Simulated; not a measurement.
# CrSe2: parallel and opposed starts

Does CrSe2 prefer parallel or opposed moments?

Main program and level: unnamed code; PBEsol with U = 3.5 eV on Cr d; plane-wave spin-polarised DFT, collinear, PAW, self-consistent single point; PAW set soft_1.

This is a report of a sequence of runs, with most program output left out.

**1. The structure**

The structure is trigonal, space group P-3m1 (No. 164). Conventional cell: a = 3.528 Å, b = 3.528 Å, c = 5.773 Å, α = 90.00°, β = 90.00°, γ = 120.00°. Nearest to Cr lie 6 Se at 2.49 Å. Nearest to Se lie 3 Cr at 2.49 Å. Farther neighbours and most contacts between anions are not listed.

**2. Order 1, typed as ferro +**

The first start has every moment pointing the same way.

input.yaml

```yaml
crystal:
  lattice:
    - [3.5280658036, 0.0, 0.0]
    - [-1.7640329018, 3.0553946121, 0.0]
    - [0.0, 0.0, 5.7730268628]
  atoms:
    - { symbol: Cr, position: [0.0, 0.0, 0.0], spin: 3.0 }
    - { symbol: Se, position: [0.66666667, 0.33333333, 0.75285101] }
    - { symbol: Se, position: [0.33333333, 0.66666667, 0.24714899] }
magnetization:
  spin_polarized: true
kpoints:
  mp_grid: { grid: [10, 10, 6] }
hamiltonian:
  xc: pbesol
  hubbard:
    sites: [{ species: Cr, l: d, u_eff: 3.5 }]
    projectors: ortho-atomic
  pseudopotentials: { kind: paw, paw: { folder: soft_1 }, xc_functional: pbe }
scf:
  occupations: { method: fermi_dirac, width: 0.05 }
checkpoint:
  write: ground.run
  compress: false
  write_wavefunctions: false
  write_every: 100000
```

Launch:

```bash
$ dft run input.yaml --threads 4 --pin off --max-ram 8192MiB --backend cpu --events-out ev --progress --plain --runs-dir out
```

The job ended after 4.5 s (4 threads of Arm Neoverse V2, shared host; peak memory 0.52 GiB).

Site moment by atom:

```
atom  site moment (μB)
 Cr1              2.96
 Se2             -0.27
 Se3             -0.27
```

The run ends ferromagnetic, with moments up to 2.96 μB.

**3. Order 2, typed as antiferro q=(0,1/2,1/2) +−**

Wavevectors q are in fractions of the reciprocal vectors of the first cell as typed.

Opposed moments come next.

To compare like with like, the orbital state of the lowest run so far is carried over.

The cell is doubled to 6 atoms to hold this order.

input.yaml

```yaml
crystal:
  lattice:
    - [3.5280658036, 0.0, 0.0]
    - [-3.5280658036, 6.1107892242, 0.0]
    - [-1.7640329018, 3.0553946121, 5.7730268628]
  atoms:
    - { symbol: Cr, position: [0.0, 0.0, 0.0], spin: 3.0 }
    - { symbol: Cr, position: [0.0, 0.5, 0.0], spin: -3.0 }
    - { symbol: Se, position: [0.66666667, 0.79024116, 0.75285101] }
    - { symbol: Se, position: [0.66666667, 0.29024116, 0.75285101] }
    - { symbol: Se, position: [0.33333333, 0.20975884, 0.24714899] }
    - { symbol: Se, position: [0.33333333, 0.70975884, 0.24714899] }
magnetization:
  spin_polarized: true
kpoints:
  mp_grid: { grid: [10, 5, 10] }
hamiltonian:
  xc: pbesol
  hubbard:
    occupation_matrices:
      a0_more:
        matrix:
          - [0.9655, 0.0, 0.0, 0.0, 0.0]
          - [0.0, 0.7187, 0.0, 0.0, -0.1626]
          - [0.0, 0.0, 0.7187, -0.1626, 0.0]
          - [0.0, 0.0, -0.1626, 0.8545, 0.0]
          - [0.0, -0.1626, 0.0, 0.0, 0.8545]
      a0_less:
        matrix:
          - [0.0695, 0.0, 0.0, 0.0, 0.0]
          - [0.0, 0.2132, 0.0, 0.0, 0.1005]
          - [0.0, 0.0, 0.2132, 0.1005, 0.0]
          - [0.0, 0.0, 0.1005, 0.1426, 0.0]
          - [0.0, 0.1005, 0.0, 0.0, 0.1426]
    sites:
      - { site: 0, l: d, u_eff: 3.5, starting_ns: [{ spin: up, occupation_matrix: a0_more }, { spin: down, occupation_matrix: a0_less }] }
      - { site: 1, l: d, u_eff: 3.5, starting_ns: [{ spin: up, occupation_matrix: a0_less }, { spin: down, occupation_matrix: a0_more }] }
    projectors: ortho-atomic
  pseudopotentials: { kind: paw, paw: { folder: soft_1 }, xc_functional: pbe }
scf:
  occupations: { method: fermi_dirac, width: 0.05 }
  lower_state_search: "off"
checkpoint:
  write: ground.run
  compress: false
  write_wavefunctions: false
  write_every: 100000
output:
  write_density: true
  write_potential: true
  elf: true
  volumetric_format: npy
```

Elapsed: 19 s, on 4 threads; peak memory 1.6 GiB; 73 s of CPU time.

Site moment by atom:

```
atom  site moment (μB)
 Cr1              2.90
 Cr2             -2.90
 Se3              0.04
 Se4             -0.04
 Se5              0.04
 Se6             -0.04
```

The run ends antiferromagnetic, with moments up to 2.90 μB, 29.9 meV an atom above the first run in free energy.

**4. Order 3, typed as antiferro q=(0,1/2,0) +−**

A self-consistent run from these starting moments shows which magnetic state they lead to.

To compare like with like, the orbital state of the lowest run so far is carried over.

The cell is doubled to 6 atoms to hold this order.

This run holds the same structure in another cell (c 6.766 → 5.773 Å, α 58.6 → 90.0°, β 105.1 → 90.0°).

input.yaml, the sections that differ from step 3:

```yaml
crystal:
  lattice:
    - [3.5280658036, 0.0, 0.0]
    - [-3.5280658036, 6.1107892242, 0.0]
    - [0.0, 0.0, 5.7730268628]
  atoms:
    - { symbol: Cr, position: [0.0, 0.0, 0.0], spin: 3.0 }
    - { symbol: Cr, position: [0.0, 0.5, 0.0], spin: -3.0 }
    - { symbol: Se, position: [0.66666667, 0.166666665, 0.75285101] }
    - { symbol: Se, position: [0.66666667, 0.666666665, 0.75285101] }
    - { symbol: Se, position: [0.33333333, 0.333333335, 0.24714899] }
    - { symbol: Se, position: [0.33333333, 0.833333335, 0.24714899] }
kpoints:
  mp_grid: { grid: [10, 5, 6] }
# magnetization, hamiltonian, scf, checkpoint: as in step 3
# output: removed
```

Wall time 12 s (4 threads); peak memory 1.2 GiB.

Site moment by atom:

```
atom  site moment (μB)
 Cr1              2.90
 Cr2             -2.90
 Se3             -0.06
 Se4              0.06
 Se5              0.06
 Se6             -0.06
```

The run ends antiferromagnetic, with moments up to 2.90 μB, 29.2 meV an atom above the first run in free energy.

**5. Start 4: antiferro q=(0,0,1/2) +−**

To compare like with like, the orbital state of the lowest run so far is carried over.

The cell is doubled to 6 atoms to hold this order.

This run holds the same structure in another cell (b 7.056 → 3.528 Å, c 5.773 → 11.546 Å).

input.yaml, the sections that differ from step 4:

```yaml
crystal:
  lattice:
    - [3.5280658036, 0.0, 0.0]
    - [-1.7640329018, 3.0553946121, 0.0]
    - [0.0, 0.0, 11.5460537256]
  atoms:
    - { symbol: Cr, position: [0.0, 0.0, 0.0], spin: 3.0 }
    - { symbol: Cr, position: [0.0, 0.0, 0.5], spin: -3.0 }
    - { symbol: Se, position: [0.66666667, 0.33333333, 0.376425505] }
    - { symbol: Se, position: [0.66666667, 0.33333333, 0.876425505] }
    - { symbol: Se, position: [0.33333333, 0.66666667, 0.123574495] }
    - { symbol: Se, position: [0.33333333, 0.66666667, 0.623574495] }
kpoints:
  mp_grid: { grid: [10, 10, 3] }
# magnetization, hamiltonian, scf, checkpoint: as in step 4
```

Elapsed: 4.8 s, on 4 threads; peak memory 0.73 GiB; 18 s of CPU time.

The run ends antiferromagnetic, with moments up to 3.00 μB, 3.05 meV an atom above the first run in free energy.

**6. The states side by side**

Lowest of the starts tried; no proof of the ground state. Ranking, by row:

```
               typed order        final state  order kept  energy over the lowest (meV an atom)  energy (meV a magnetic atom)  largest moment (μB)  net moment (μB a cell)  atoms
                   ferro +      ferromagnetic         yes                                     0                             0                2.965                   2.536      3
  antiferro q=(0,0,1/2) +-  antiferromagnetic         yes                                 3.047                          9.14                2.998                       0      6
  antiferro q=(0,1/2,0) +-  antiferromagnetic         yes                                 29.17                         87.51                2.904                       0      6
antiferro q=(0,1/2,1/2) +-  antiferromagnetic         yes                                 29.87                         89.61                2.899                       0      6
```

**7. Do the couplings give these energies?**

Couplings from a run on the lowest state (constrained moments), the nearest shells, then any above a tenth of the largest J:

```
 pair  distance (Å)  mean J (meV)  range within the shell (meV)
Cr–Cr          3.53          8.75                             0
Cr–Cr          5.77          2.06                             0
Cr–Cr          6.11          2.41                             0
Cr–Cr          6.77         0.562                             0
Cr–Cr          7.06         0.466                             0
Cr–Cr          8.41        -0.678                          0.67
Cr–Cr          9.12       0.00469                             0
Cr–Cr          9.33        -0.410                             0
```

With E = −Σ J e·e over ordered pairs, summed pair by pair out to 10.98 Å, the orders cost (meV a magnetic atom):

```
               typed order  self-consistent  from the couplings
                   ferro +              0.0                 0.0
  antiferro q=(0,0,1/2) +-              9.1                 5.4
  antiferro q=(0,1/2,0) +-             87.5                81.0
antiferro q=(0,1/2,1/2) +-             89.6                90.3
```

**8. Outcome**

| Property | Result |
| --- | --- |
| lowest state found | ferromagnetic (typed ferro +) |
| largest site moment in that state | 2.96 μB |
| net moment a cell in that state | 2.54 μB |
| next state | antiferromagnetic, 9.14 meV a magnetic atom higher |

What this shows: Of the runs that finished, the ferromagnetic state from the start «ferro +» lies lowest, with moments up to 2.96 μB, 9.1 meV a magnetic atom below the next, an antiferromagnetic state. The moments on Cr change by no more than 4 % between the orders, so they keep their size. The couplings rank the orders as the self-consistent runs do; the largest miss is 6.52 meV, on an order at 87.5 meV.

What this leaves open: The k meshes of the cells are not all equivalent, which blurs small differences. Only free energies at a smearing of 0.05 eV are compared; with states at the Fermi level the differences shift at zero width. Only 4 distinct collinear end states were compared; further patterns, canted and longer-period orders are not in the ranking. The cell is a computed entry of a database, at its computed volume; whether it is the phase that this substance takes at low temperature was not checked, so the results belong to this structure alone. This state has no gap, for one spin at least. Whether the real crystal is a metal was not checked: correlation or a distortion that this level or cell lacks can open a gap in such compounds, and a U can create order in a metal.

[Logs and program files are shortened in this print: banners, set-up blocks, solver, clock and traceback lines can be left out without a mark of their own.]

[Logs are printed without paths, hosts, clocks, repeated set-up lines and the standing remarks that a program may print on its own settings, such as how far it seeks lower states.]

[Hosts, paths, dates, database ids (printed as entryN), source tags and the programs' standing remarks are cut or masked in the printed files.]

[Where a cell is said to come from a database of computed structures, the database is the Materials Project.]
